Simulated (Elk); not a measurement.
# FeSb: which magnetic order is lowest

Aim: find out whether FeSb carries moments, and which collinear order costs least.

Main program and level: Elk 11.2.3 (patched build); PBE; all-electron APW+lo, Dirac cores, scalar-relativistic bands.

The database entry behind the starting cell differs from later determinations by our own check (0.1 to 0.3 % short, probably kX units), so it need not match the best structure at ambient conditions.

### 1. Set-up

Symmetry: P6_3/mmc, No. 194, hexagonal system. Conventional cell: a = 4.060 Å, b = 4.060 Å, c = 5.130 Å, α = 90.00°, β = 90.00°, γ = 120.00°. Nearest to Fe lie 2 Fe at 2.56 Å and 6 Sb at 2.67 Å. Nearest to Sb lie 6 Fe at 2.67 Å. Farther neighbours are not listed.

### 2. Order 1, typed as ferro ++

The parallel start comes first: it fits the smallest cell, keeps the most symmetry and shows whether parallel moments form.

Moments are seeded by fields in the spheres (the last three columns under atoms), set against the wanted direction and reduced each loop.

File elk.in:

```
tasks
  0
  33
  73

xctype
  20

rgkmax
  7.0

nempty
  8

swidth
  0.003675

reducebf
  0.5

epsengy
  1e-05

maxscl
  100

lmaxi
  3

spinpol
  .true.

sppath
  './'

avec
  7.67228806598 0.00000000000 0.00000000000
  -3.83614403299 6.64439637036 0.00000000000
  0.00000000000 0.00000000000 9.69429501933

atoms
  2
  'Fe.in'
  2
  0.0000000000 0.0000000000 0.0000000000   0.000000 0.000000 -0.140000
  0.0000000000 0.0000000000 0.5000000000   0.000000 0.000000 -0.140000
  'Sb.in'
  2
  0.3333333333 0.6666666667 0.2500000000   0.000000 0.000000 0.000000
  0.6666666667 0.3333333333 0.7500000000   0.000000 0.000000 0.000000

ngridk
  10 10 8

plot3d
  0 0 0
  1 0 0
  0 1 0
  0 0 1
  21 21 26
```

Started as:

```bash
> OMP_NUM_THREADS=16 elk
```

Numbers of over 12 decimals in the logs are rounded to 6 here.

Output:

```text
Warning(init1): few empty states an atom for a second variation :    8.000000000
 they are its basis, with spin, DFT+U, afieldc (12 by default), in Hartree-Fock and RDMFT; 30 and more for pressures
Warning(gndstate): core states of species 2 leak from the muffin-tin :   0.7897701961E-03

--- INFO.OUT ---
┌─────────────────────────┐
│ Elk code version 11.2.3 │
└─────────────────────────┘

All units are atomic (Hartree, Bohr, etc.)

┌─────────────────────────────────────────────────┐
│ Ground-state run starting from atomic densities │
└─────────────────────────────────────────────────┘

Lattice vectors :
   7.672288066       0.000000000       0.000000000
  -3.836144033       6.644396370       0.000000000
   0.000000000       0.000000000       9.694295019

Reciprocal lattice vectors :
  0.8189454375      0.4728183688      -0.000000000
   0.000000000      0.9456367376       0.000000000
   0.000000000      -0.000000000      0.6481322566

Unit cell volume      :    494.1930860
Brillouin zone volume :   0.5019297527

Muffin-tin inner radius fraction :   0.1000000000E-01

Nuclei treated as point charges

Species : 1 (Fe)
 parameters loaded from : Fe.in
 name : iron
 nuclear charge    :   -26.00000000
 electronic charge :    26.00000000
 atomic mass :    101799.2075
 muffin-tin radius :    2.398573755
 number of radial points in muffin-tin :    993
 inner part over the whole radius :   0.9897972063E-02
 number on inner part of muffin-tin    :    700
 approximate nuclear radius :   0.7160107270E-04
 number of mesh points to nuclear radius :    332
 atomic positions (lattice), magnetic fields (Cartesian) :
  1 :   0.00000000  0.00000000  0.00000000    0.00000000  0.00000000 -0.14000000
  2 :   0.00000000  0.00000000  0.50000000    0.00000000  0.00000000 -0.14000000

Species : 2 (Sb)
 parameters loaded from : Sb.in
 name : antimony
 nuclear charge    :   -51.00000000
 electronic charge :    51.00000000
 atomic mass :    221954.9021
 muffin-tin radius :    2.600000000
 number of radial points in muffin-tin :   1193
 inner part over the whole radius :   0.9886087340E-02
 number on inner part of muffin-tin    :    850
 approximate nuclear radius :   0.8886795689E-04
 number of mesh points to nuclear radius :    429
 atomic positions (lattice), magnetic fields (Cartesian) :
  1 :   0.33333333 -0.33333333  0.25000000    0.00000000  0.00000000  0.00000000
  2 :  -0.33333333  0.33333333 -0.25000000    0.00000000  0.00000000  0.00000000

Total number of atoms per unit cell :    4
Total muffin-tin volume :    262.8496777
 ratio of muffin-tin to unit cell volume :   0.5318764774

Spin treatment :
 spin-polarised
 global magnetic field (Cartesian) :    0.000000000       0.000000000       0.000000000
 collinear magnetisation in z-direction

Number of Bravais lattice symmetries :   24
Number of crystal symmetries         :   24
Crystal has inversion symmetry
Real symmetric eigensolver will be used

k-point grid :     10    10     8
k-point offset :    0.000000000       0.000000000       0.000000000
k-point set is reduced with full crystal symmetry group
Total number of k-points :       70

Muffin-tin radius times maximum |G+k| :    7.000000000
 using average radius
Maximum |G+k| for APW functions       :    2.800798925
Maximum (1/2)|G+k|²                   :    3.922237310
Maximum |G| for potential and density :    12.00000000
Constant for pseudocharge density :    8
 order of it for each species :   15  15
 order of it for pair densities of each species (exact exchange by exxq0 0: 15) :    9  11
Radial integration step length :    1

G-vector grid sizes :     30    30    40
Number of G-vectors :    14479

Maximum angular momentum used for
 APW functions            :    8
 outer part of muffin-tin :    6
 inner part of muffin-tin :    3

Total nuclear charge    :   -154.0000000
Total core charge       :    92.00000000
Total valence charge    :    62.00000000
Total excess charge     :    0.000000000
Total electronic charge :    154.0000000

Effective Wigner radius, rₛ :   0.9150168921

Number of empty states         :     32
Total number of valence states :    128
Total number of core states    :     92

Third-order local-orbitals added for an l without core states : T
Total number of local-orbitals :     76

Exchange-correlation functional :     20     0     0
 Perdew-Burke-Ernzerhof, Phys. Rev. Lett. 77, 3865 (1996)
 gradient requirement :    1
 generalised gradient approximation (GGA)

Smearing type :    3
 Fermi-Dirac
Smearing width :   0.3675000000E-02
Effective electronic temperature (K) :    1160.473216

Mixing type :    3
 Broyden mixing, J. Phys. A: Math. Gen. 17, L317 (1984)

Kohn-Sham potential initialised from atomic data

┌──────────────────────────────┐
│ Self-consistent loop started │
└──────────────────────────────┘

┌─────────────────┐
│ Loop number : 1 │
└─────────────────┘

Energies :
 Fermi                       :     0.135673
 sum of occupied eigenvalues :     -9337.1711813932
 electron kinetic            :      16268.816377446
 core electron kinetic       :      15688.412784539
 Coulomb                     :     -31327.696905649
 Coulomb potential           :     -24986.736977988
 nuclear-nuclear             :     -1793.1313468624
 electron-nuclear            :     -34130.024235661
 Hartree                     :      4595.4586768736
 Madelung                    :     -18834.328416656
 xc potential                :     -619.06592052487
 xc effective B-field        :    -0.125205
 external B-field            :      0.000000
 exchange                    :     -446.44754064524
 correlation                 :     -7.971117
 electron entropic           :    -0.49953811902367E-02
 total energy                :     -15513.304181702
 (external B-field energy excluded from total)

Density of states at Fermi energy :    110.3784394
 (states/Hartree/unit cell)

Estimated indirect band gap :   0.3180807872E-03
 from k-point 3 to k-point 33
Estimated direct band gap   :   0.1745533054E-02
 at k-point 39

Charges :
 core                        :    92.00000000
 valence                     :    62.00000000
 interstitial                :    5.022365108
 muffin-tins (core leakage)
  species : 1 (Fe)
   atom 1                    :    25.85843972     ( -0.2257773630E-06)
   atom 2                    :    25.85843972     ( -0.2257773630E-06)
  species : 2 (Sb)
   atom 1                    :    48.63037772     (  0.8323378677E-03)
   atom 2                    :    48.63037772     (  0.8323378677E-03)
 total in muffin-tins        :    148.9776349
 total calculated charge     :    153.9969521
 total charge                :    154.0000000
 error                       :   0.3047866161E-02

Moments :
 interstitial                :  -0.1338708836
 muffin-tins
  species : 1 (Fe)
   atom 1                    :    1.782843584
   atom 2                    :    1.782843584
  species : 2 (Sb)
   atom 1                    :  -0.9352407791E-01
   atom 2                    :  -0.9352407791E-01
 total in muffin-tins        :    3.378639013
 total moment                :    3.244768129

┌─────────────────┐
│ Loop number : 2 │
└─────────────────┘

Energies :
 Fermi                       :     0.139685
 sum of occupied eigenvalues :     -9336.9266833328
 electron kinetic            :      16270.344149623
 core electron kinetic       :      15688.960209773
 Coulomb                     :     -31327.108989263
 Coulomb potential           :     -24987.300979845
 nuclear-nuclear             :     -1793.1313468624
 electron-nuclear            :     -34128.245705429
 Hartree                     :      4594.2680630276
 Madelung                    :     -18833.458499341
 xc potential                :     -619.78317474826
 xc effective B-field        :    -0.129053
 external B-field            :      0.000000
 exchange                    :     -446.35843292406
 correlation                 :     -7.970565
 electron entropic           :    -0.50553721021688E-02
 total energy                :     -15511.098893187
 (external B-field energy excluded from total)

Density of states at Fermi energy :    112.1151283
 (states/Hartree/unit cell)

Estimated indirect band gap :   0.1947216652E-03
 from k-point 11 to k-point 5
Estimated direct band gap   :   0.3324137003E-03
 at k-point 5

Charges :
 core                        :    92.00000000
 valence                     :    62.00000000
 interstitial                :    5.064641364
 muffin-tins (core leakage)
  species : 1 (Fe)
   atom 1                    :    25.80852192     ( -0.2257772582E-06)
   atom 2                    :    25.80852192     ( -0.2257772582E-06)
  species : 2 (Sb)
   atom 1                    :    48.65915740     (  0.8310648631E-03)
   atom 2                    :    48.65915740     (  0.8310648631E-03)
 total in muffin-tins        :    148.9353586
 total calculated charge     :    153.9969704
 total charge                :    154.0000000
 error                       :   0.3029643453E-02

Moments :
 interstitial                :  -0.1312020550
 muffin-tins
  species : 1 (Fe)
   atom 1                    :    1.812226360
   atom 2                    :    1.812226360
  species : 2 (Sb)
   atom 1                    :  -0.9437184412E-01
   atom 2                    :  -0.9437184412E-01
 total in muffin-tins        :    3.435709031
 total moment                :    3.304506976

RMS change in Kohn-Sham potential (target) :    4.414421714     (  0.1000000000E-05)
Absolute change in total energy (target)   :    2.205288516     (  0.1000000000E-04)

[... loops 3 to 20 left out ...]

┌──────────────────┐
│ Loop number : 21 │
└──────────────────┘

Energies :
 Fermi                       :     0.301235
 sum of occupied eigenvalues :     -9318.9492478064
 electron kinetic            :      16263.041334942
 core electron kinetic       :      15687.992660786
 Coulomb                     :     -31322.443030121
 Coulomb potential           :     -24990.933432991
 nuclear-nuclear             :     -1793.1313468624
 electron-nuclear            :     -34114.631892738
 Hartree                     :      4585.3202094797
 Madelung                    :     -18826.976313626
 xc potential                :     -590.95060382133
 xc effective B-field        :    -0.106545
 external B-field            :      0.000000
 exchange                    :     -445.49058377888
 correlation                 :     -7.967876
 electron entropic           :    -0.55044313051032E-02
 total energy                :     -15512.865659124
 (external B-field energy excluded from total)

Density of states at Fermi energy :    124.4197228
 (states/Hartree/unit cell)

Estimated indirect band gap :   0.7006957784E-04
 from k-point 37 to k-point 11
Estimated direct band gap   :   0.4978046063E-03
 at k-point 18

Charges :
 core                        :    92.00000000
 valence                     :    62.00000000
 interstitial                :    5.492377133
 muffin-tins (core leakage)
  species : 1 (Fe)
   atom 1                    :    25.14708595     ( -0.2257772653E-06)
   atom 2                    :    25.14708595     ( -0.2257772653E-06)
  species : 2 (Sb)
   atom 1                    :    49.10672548     (  0.7897701412E-03)
   atom 2                    :    49.10672548     (  0.7897701412E-03)
 total in muffin-tins        :    148.5076229
 total calculated charge     :    153.9972477
 total charge                :    154.0000000
 error                       :   0.2752313819E-02

Moments :
 interstitial                :  -0.6805741121E-01
 muffin-tins
  species : 1 (Fe)
   atom 1                    :    1.617042421
   atom 2                    :    1.617042421
  species : 2 (Sb)
   atom 1                    :  -0.9308045111E-01
   atom 2                    :  -0.9308045111E-01
 total in muffin-tins        :    3.047923939
 total moment                :    2.979866528

RMS change in Kohn-Sham potential (target) :   0.1176341530E-06 (  0.1000000000E-05)
Absolute change in total energy (target)   :   0.1745320333E-07 (  0.1000000000E-04)

Convergence targets achieved

┌──────────────────┐
│ Loop number : 22 │
└──────────────────┘

Energies :
 Fermi                       :     0.301235
 sum of occupied eigenvalues :     -9318.9492419880
 electron kinetic            :      16263.041348266
 core electron kinetic       :      15687.992665222
 Coulomb                     :     -31322.443039387
 Coulomb potential           :     -24990.933428282
 nuclear-nuclear             :     -1793.1313468624
 electron-nuclear            :     -34114.631915154
 Hartree                     :      4585.3202226295
 Madelung                    :     -18826.976325246
 xc potential                :     -590.95061475503
 xc effective B-field        :    -0.106547
 external B-field            :      0.000000
 exchange                    :     -445.49058554271
 correlation                 :     -7.967876
 electron entropic           :    -0.55044467030449E-02
 total energy                :     -15512.865656754
 (external B-field energy excluded from total)

Density of states at Fermi energy :    124.4201459
 (states/Hartree/unit cell)

Estimated indirect band gap :   0.6951993332E-04
 from k-point 37 to k-point 11
Estimated direct band gap   :   0.4983068459E-03
 at k-point 18

Charges :
 core                        :    92.00000000
 valence                     :    62.00000000
 interstitial                :    5.492376907
 muffin-tins (core leakage)
  species : 1 (Fe)
   atom 1                    :    25.14708590     ( -0.2257774501E-06)
   atom 2                    :    25.14708590     ( -0.2257774501E-06)
  species : 2 (Sb)
   atom 1                    :    49.10672565     (  0.7897701961E-03)
   atom 2                    :    49.10672565     (  0.7897701961E-03)
 total in muffin-tins        :    148.5076231
 total calculated charge     :    153.9972477
 total charge                :    154.0000000
 error                       :   0.2752313359E-02

Moments :
 interstitial                :  -0.6805912548E-01
 muffin-tins
  species : 1 (Fe)
   atom 1                    :    1.617056632
   atom 2                    :    1.617056632
  species : 2 (Sb)
   atom 1                    :  -0.9308195193E-01
   atom 2                    :  -0.9308195193E-01
 total in muffin-tins        :    3.047949360
 total moment                :    2.979890235

┌──────────────────────────────┐
│ Self-consistent loop stopped │
└──────────────────────────────┘

Warning : core states of species 2 leak from the muffin-tin :   0.7897701961E-03

Wrote STATE.OUT
```

The job ended after 3.2 min (16 threads of Arm Neoverse N1, shared host; peak memory 1.9 GiB).

Spin moment in the muffin-tin sphere by atom:

```tsv
atom	spin moment in the muffin-tin sphere (μB)
Fe1	1.62
Fe2	1.62
Sb3	-0.09
Sb4	-0.09
```

This step gave:

```
density of states at the Fermi level : 4.572 states/eV/cell
moment between the spheres           : -0.06806 μB
magnetization                        : 2.980 μB
final state                          : ferromagnetic
```

After 22 cycles the largest moment stands at 1.62 μB.

[end of part 1 of 2]

[Logs and program files are shortened in this print: banners, set-up blocks, solver, clock and traceback lines can be left out without a mark of their own.]

[Logs are printed without paths, hosts, clocks, repeated set-up lines and the standing remarks that a program may print on its own settings, such as how far it seeks lower states.]

[Hosts, paths, dates, database ids (printed as entryN), source tags and the programs' standing remarks are cut or masked in the printed files.]

[Where a cell is said to come from a database of computed structures, the database is the Materials Project.]
